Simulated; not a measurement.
**From response functions to U, by hand: EuZn2P2**

Given the printed responses of EuZn2P2, obtain U by hand and check it against the program.

Program: an electronic-structure code. Level of theory: PBE, U by linear response; plane waves, U on orthogonalised atomic orbitals unless named otherwise, collinear spin, no spin–orbit coupling. Results are calculated unless marked as measured.

## (1) The starting structure

Symmetry: P-3m1, No. 164, trigonal system. The conventional cell has a = 4.064 Å, b = 4.064 Å, c = 6.911 Å, α = 90.00°, β = 90.00°, γ = 120.00°. Eu has 6 P at 3.00 Å nearest. Nearest to Zn lie 4 P at 2.44 to 2.51 Å. Nearest to P lie 4 Zn at 2.44 to 2.51 Å and 3 Eu at 3.00 Å. Farther neighbours are not listed.

The cell comes from a database of computed structures, and need not be the one that the compound takes in experiment.

## (2) The response run

Input file input.yaml:

```yaml
crystal:
  lattice:
    - [4.064188119, 0.0, 0.0]
    - [-2.032094059, 3.519690156, 0.0]
    - [0.0, 0.0, 6.91072704]
  atoms:
    - { symbol: Eu, position: [0.0, 0.0, 0.0], spin: 7.6 }
    - { symbol: Zn, position: [0.666666667, 0.333333333, 0.36594143] }
    - { symbol: Zn, position: [0.333333333, 0.666666667, 0.63405857] }
    - { symbol: P, position: [0.666666667, 0.333333333, 0.72976618] }
    - { symbol: P, position: [0.333333333, 0.666666667, 0.27023382] }
magnetization:
  spin_polarized: true
kpoints:
  mp_grid: { grid: [8, 8, 4] }
hamiltonian:
  xc: pbe
  hubbard:
    sites: [{ species: Eu, l: f, u_eff: linear-response }]
    projectors: ortho-atomic
    lr: { qmesh: [2, 2, 1] }
scf:
  occupations: { method: fermi_dirac, width: 0.1 }
output:
  eigenvalues: true
```

On the command line:

```bash
dft run input.yaml --threads 4 --pin off --max-ram 8192MiB --backend cpu --events-out ev --progress --plain --runs-dir out
```

Numbers of over 12 decimals in the logs are rounded to 6 here.

The program printed:

```text
Engine: dft, aarch64-unknown-linux-gnu
Pseudopotentials: kind: paw
Pseudopotential: Eu, paw, valence charge 17, recommended cutoff 420 eV (normal), Eu.paw
Pseudopotential: Zn, paw, valence charge 12, recommended cutoff 420 eV (normal), Zn.paw
Pseudopotential: P, paw, valence charge 5, recommended cutoff 420 eV (normal), P.paw
Functional definition: PBE
  parameter kappa = 0.804
[...]
k-point 0 ↑: bands = [... 22 lower, 7.8600, 7.9501, 8.2771, 8.2771, 10.0012, 10.0464, 10.0464, 10.8603, ... 6 higher]
  k-point 1 ↑: bands = [... 22 lower, 7.8614, 7.9501, 8.4793, 8.4793, 8.9089, 9.6850, 9.6850, 10.6175, ... 6 higher]
  k-point 2 ↑: bands = [... 22 lower, 7.8631, 7.9501, 8.0385, 8.8234, 8.8234, 9.2162, 9.2162, 10.5271, ... 6 higher]
  k-point 34 ↓: bands = [... 22 lower, 11.8962, 12.4599, 13.7413, 14.3796, 15.0091, 15.0669, 16.0702, 16.5335, ... 6 higher]
Occupation matrices written to <dir>
[key lines of the parts left out:]
SCF converged after 14 iterations
Magnetization: 6.9999 μB (28.9999 up, 22.0001 down)
Free energy (F): -16919.204685 eV
Fermi energy:    10.113351 eV
```

It took 80 s on 4 threads of Arm Neoverse V1, shared host; peak memory 1.4 GiB.

The cell holds one Eu shell, so at each wavevector the bare response χ₀ and the screened one χ are single numbers (electrons per eV of shift):

| q (fractions) | weight | χ₀ | χ |
| --- | --- | --- | --- |
| 0 0 0 | 0.25 | -0.4037 | -0.111 |
| 0 -0.5 0 | 0.75 | -1.012 | -0.121 |

## (3) U from the wavevectors

In the supercell that the mesh stands for, the matrices χ₀ and χ are diagonal in q. The on-site element of χ₀⁻¹ − χ⁻¹ is then the weighted mean of 1/χ₀(q) − 1/χ(q):

| q | 1/χ₀ | 1/χ | difference (eV) | × weight |
| --- | --- | --- | --- | --- |
| 0 0 0 | -2.477 | -9.009 | 6.532 | 1.633 |
| 0 -0.5 0 | -0.988 | -8.264 | 7.276 | 5.457 |

The sum is U = 7.09 eV.

## (4) What came out

```yaml
u_by_hand: 7.09 eV
the_program_s_plain_matrix_element: 7.09 eV
the_u_that_it_reports: 7.21 eV
```

The hand sum gives 7.09 eV against the program's plain element of 7.09 eV; it reports 7.21 eV, after a correction for the finite mesh. The point q = 0 alone, where all images are shifted together, would give 6.53 eV. Inverting the averaged responses instead, 1/⟨χ₀⟩ − 1/⟨χ⟩ = 7.28 eV, leaves out how a shift on one site moves its neighbours. U belongs to the state on which the response was measured and to the projectors (ortho-atomic); the state printed in the log is the closing SCF at the computed U.

[Logs and program files are shortened in this print: banners, set-up blocks, solver, clock and traceback lines can be left out without a mark of their own.]

[Logs are printed without paths, hosts, clocks, repeated set-up lines and the standing remarks that a program may print on its own settings, such as how far it seeks lower states.]

[Hosts, paths, dates, database ids (printed as entryN), source tags and the programs' standing remarks are cut or masked in the printed files.]

[Where a cell is said to come from a database of computed structures, the database is the Materials Project.]
